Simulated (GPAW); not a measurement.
**Energy-loss spectra of MoP at finite momentum**

What would EELS show for MoP at finite q?

Main program and level: GPAW 26.7.0; DFT, PBE, plane-wave PAW (GPAW data sets), scalar-relativistic, RPA, finite momentum transfer.

## Step 1: The starting structure

It takes space group P-6m2 (No. 187, hexagonal). The conventional cell has a = 3.223 Å, b = 3.223 Å, c = 3.191 Å, α = 90.00°, β = 90.00°, γ = 120.00°. Nearest to Mo lie 6 P at 2.45 Å. P has 6 Mo at 2.45 Å nearest. Farther neighbours are not listed.

As a file:

```
Mo P
1.0
     3.22300    0.00000    0.00000
    -1.61150    2.79120    0.00000
     0.00000    0.00000    3.19100
Mo P
1 1
Direct
  0.00000 0.00000 0.00000
  0.33333 0.66667 0.50000
```

## Step 2: Ground state

First the ground state: is it a metal or has it a gap?

This step: DFT, PBE, plane-wave PAW (GPAW data sets), scalar-relativistic, ground state (GPAW 26.7.0).

gs.py

```python
from ase import Atoms
from ase.dft.bandgap import bandgap
from gpaw import GPAW, PW, FermiDirac

atoms = Atoms(['Mo', 'P'],
              cell=[[3.223000000000, 0.000000000000, 0.000000000000],
                    [-1.611500000000, 2.791199876400, 0.000000000000],
                    [0.000000000000, 0.000000000000, 3.191000000000]],
              scaled_positions=[[0.000000000000, 0.000000000000, 0.000000000000],
                                [0.333333333300, 0.666666666700, 0.500000000000]],
              pbc=[True, True, True])
atoms.calc = GPAW(mode=PW(500), xc='PBE', kpts={'size': (9, 9, 7), 'gamma': True},
                  occupations=FermiDirac(0.05), maxiter=150, txt='gs.txt')
print('energy (eV)', atoms.get_potential_energy())
print('Fermi level (eV)', atoms.calc.get_fermi_level())
print('valence electrons', atoms.calc.get_number_of_electrons())
print('gap (eV)', bandgap(atoms.calc, output=None)[0])
print('direct gap (eV)', bandgap(atoms.calc, direct=True, output=None)[0])
atoms.calc.write('gs.gpw')
```

Started as:

```console
OMP_NUM_THREADS=1 python gs.py
```

Numbers of over 12 decimals in the logs are rounded to 6 here.

The program printed:

```text
__  _  _
 | _ |_)|_||  |
 |__||  | ||/\| - 26.7.0

Versions:
  Python: 3.12.14
  ASE:    3.29.0
  Numpy:  2.5.5
  Scipy:  1.18.1
  Libxc:  7.0.0

Input parameters:
  mode=PW(ecut=500.0),
  kpts=MonkhorstPack(size=(9, 9, 7), gamma=True),
  maxiter=150,
  occupations=Occupations(name='fermi-dirac', width=0.05, fixmagmom=False),
  xc=XC(name='PBE')

Diagonalizing LCAO Hamiltonian
Converting LCAO to pw mode

         P

[...]
| band index |      eig [eV] | occ [0-2] |
|          0 |       -48.796 |     2.000 |
|          1 |       -22.987 |     2.000 |
|          2 |       -22.773 |     2.000 |
[...]
|         14 |        21.381 |     0.000 |
|         15 |        21.439 |     0.000 |

No gap
No difference between direct/indirect transitions

--- standard output ---
energy (eV) -17.956607
Fermi level (eV) 12.478620
valence electrons 19.0
gap (eV) 0.0
direct gap (eV) 0.0
[key lines of the parts left out:]
Converged in 9 steps
Free energy:     -17.961119
dipole moment: (-7.867305, -9.323633, -11.888931)  # |e|*Ang
```

Wall time 13 s (1 thread of Arm Neoverse V1, shared host); peak memory 0.14 GiB.

Numbers from this step:

- energy: -17.96 eV
- Fermi energy: 12.48 eV
- electrons: 19

There are states at the Fermi level within the smearing, so the occupations stay smeared.

## Step 3: Bands for the response

The response needs many more empty bands than the density does.

This step: DFT, PBE, plane-wave PAW (GPAW data sets), scalar-relativistic, bands at fixed density (GPAW 26.7.0).

nscf.py

```python
from ase.dft.bandgap import bandgap
from gpaw import GPAW, FermiDirac

calc = GPAW('gs.gpw').fixed_density(kpts={'size': (12, 12, 11), 'gamma': True}, nbands=40, convergence={'bands': 34},
                                    occupations=FermiDirac(0.05), txt='nscf.txt')
print('gap (eV)', bandgap(calc, output=None)[0])
print('direct gap (eV)', bandgap(calc, direct=True, output=None)[0])
print('top band over the Fermi level (eV)', min(calc.get_eigenvalues(kpt=k)[33] for k in range(len(calc.get_ibz_k_points()))) - calc.get_fermi_level())
calc.write('full.gpw', mode='all')
```

Started as:

```console
OMP_NUM_THREADS=1 python nscf.py
```

The program printed:

```text
Diagonalizing LCAO Hamiltonian
Converting LCAO to pw mode
convergence criteria:
- Maximum integral of absolute [eigenst]ate change: 4e-08 eV^2 / valence electron
maximum number of iterations: 150

SCF iterations
|iter     |      energy | eigst |  dens |
|iter:   1||             | +3.45 |       |
|iter:   2||             | +1.81 |       |
|iter:   3||             | +0.77 |       |
[...]
|iter:  12||             | -6.57 |       |
|iter:  13||             | -7.28 |       |
|iter:  14||             | -7.76c|       |
SCF steps: 14
  __  _  _
 | _ |_)|_||  |
 |__||  | ||/\| - 26.7.0

Versions:
  Python: 3.12.14
  ASE:    3.29.0
  Numpy:  2.5.5
  Scipy:  1.18.1
  Libxc:  7.0.0

Input parameters:
  mode=PW(ecut=500.0),
  convergence={'bands': 34},
  gpts=array([18, 18, 18]),
  kpts=MonkhorstPack(size=(12, 12, 11), gamma=True),
  maxiter=150,
  nbands=40,
  occupations=Occupations(name='fermi-dirac', width=0.05, fixmagmom=False),
  parallel={},
  xc=XC(name='PBE')

--- standard output ---
gap (eV) 0.0
direct gap (eV) 0.0
top band over the Fermi level (eV) 36.514682
```

Run time: 96 s. Hardware: 1 thread; peak memory 0.21 GiB.

## Step 4: Loss at finite momentum

At finite momentum transfer the loss function −Im 1/ε shows plasmons and single-particle transitions.

This step: DFT, PBE, plane-wave PAW (GPAW data sets), scalar-relativistic, RPA, finite momentum transfer (GPAW 26.7.0).

eels.py

```python
import numpy as np
from gpaw.response.df import DielectricFunction

df = DielectricFunction('full.gpw', frequencies={'type': 'nonlinear', 'domega0': 0.03, 'omega2': 8},
                        ecut=50,
                        eta=0.15,
                        nbands=34,
                        txt='df.txt')
for i, q_c in enumerate([[0.0833333333, 0.0000000000, 0.0000000000], [0.1666666667, 0.0000000000, 0.0000000000], [0.2500000000, 0.0000000000, 0.0000000000], [0.3333333333, 0.0000000000, 0.0000000000], [0.4166666667, 0.0000000000, 0.0000000000]]):
    df.get_eels_spectrum(xc='RPA', q_c=np.array(q_c), filename=f'eels_{i}.csv')
```

Started as:

```console
OMP_NUM_THREADS=1 python eels.py
```

The program printed:

```text
Using integrator: PointIntegrator
NonLinearFrequencyDescriptor(from 0.000 to 104.051 eV, 544 points)
Nonperiodic BCs:  [False False False]
Using integrator: PointIntegrator
NonLinearFrequencyDescriptor(from 0.000 to 104.051 eV, 544 points)
Nonperiodic BCs:  [False False False]
Using integrator: PointIntegrator

Calculating chi0 body with:
    Ground state adapter containing:
    Number of spins: 1
    Number of kpoints: 1584
    Number of irreducible kpoints: 114
    Number of completely occupied states: 9
    Number of partially occupied states: 11

    Linear response parametrization:
    q_c: [0.0833333333, 0.0, 0.0]
    Number of frequency points: 544
    Planewave cutoff: 50.0
    Number of bands: 34
    Number of planewaves: 21
    Broadening (eta): 0.15

Integrating chi0 body.

Symmetries of q_c:
    Direct symmetries (Uq -> q): 4
    Indirect symmetries (TUq -> q): 0
In total 4 allowed symmetries.

468 groups of equivalent kpoints. 70.454545% reduction.

Integral kind: spectral function
```

Run time: 98 s. Hardware: 1 thread; peak memory 0.23 GiB.

Read-outs, printed or worked out from the files:

* centre of weight of the strongest loss peak in the window: 23.91 eV

The loss function −Im 1/ε(q,E) has structure finer than the step of the table below, so its rows give means over 2 eV, whole bins alone (the curve runs from 0 to 36 eV). Peaks (eV: height): q = 0.19 Å⁻¹ 23.9: 4.83; q = 0.38 Å⁻¹ 24.0: 4.28; q = 0.56 Å⁻¹ 24.2: 3.52; q = 0.75 Å⁻¹ 25.3: 2.67; q = 0.94 Å⁻¹ 25.4: 2.06.

The momentum lies along (0.87, 0.50, 0.00); sum at mesh points, not converged in k. Loss function −Im 1/ε(q,E) against energy loss; means over each step:

| energy loss (eV) | q = 0.19 Å⁻¹ | q = 0.38 Å⁻¹ | q = 0.56 Å⁻¹ | q = 0.75 Å⁻¹ | q = 0.94 Å⁻¹ |
| --- | --- | --- | --- | --- | --- |
| 2 | 0.0472 | 0.0360 | 0.0263 | 0.0202 | 0.0173 |
| 4 | 0.0740 | 0.0714 | 0.0648 | 0.0559 | 0.0483 |
| 6 | 0.0669 | 0.0718 | 0.0771 | 0.0786 | 0.0764 |
| 8 | 0.118 | 0.112 | 0.111 | 0.117 | 0.124 |
| 10 | 0.178 | 0.187 | 0.196 | 0.195 | 0.192 |
| 12 | 0.179 | 0.195 | 0.215 | 0.243 | 0.267 |
| 14 | 0.201 | 0.229 | 0.258 | 0.278 | 0.284 |
| 16 | 0.310 | 0.323 | 0.337 | 0.341 | 0.346 |
| 18 | 0.634 | 0.628 | 0.634 | 0.642 | 0.625 |
| 20 | 1.33 | 1.28 | 1.21 | 1.10 | 0.966 |
| 22 | 2.51 | 2.18 | 1.80 | 1.51 | 1.28 |
| 24 | 4.00 | 3.64 | 2.96 | 2.19 | 1.64 |
| 26 | 1.92 | 2.17 | 2.44 | 2.38 | 1.95 |
| 28 | 0.722 | 0.851 | 1.07 | 1.38 | 1.54 |
| 30 | 0.386 | 0.435 | 0.523 | 0.675 | 0.879 |
| 32 | 0.248 | 0.284 | 0.340 | 0.442 | 0.607 |
| 34 | 0.164 | 0.185 | 0.208 | 0.253 | 0.328 |

## Step 5: What came out

- centre of weight of the strongest loss peak in the window (loss at finite momentum, q = 0.19 per Å): 23.9 eV

In words: At q = 0.19 Å⁻¹ the loss function has distinct maxima near 23.8 eV. Loss at finite momentum: the centre of weight of the main loss peak, taken over the points above half height, moves from 23.9 eV at q = 0.19 Å⁻¹ to 25.5 eV at 0.94 Å⁻¹. Heights and fine structure depend on the k-mesh and the broadening typed. The window ends at 36 eV, and stronger loss can lie above it. 

[Machine, clock and banner lines and Python warnings are left out of the logs.]

[Logs are printed without paths, hosts, clocks, repeated set-up lines and the standing remarks that a program may print on its own settings, such as how far it seeks lower states.]

[Hosts, paths, dates, database ids (printed as entryN), source tags and the programs' standing remarks are cut or masked in the printed files.]
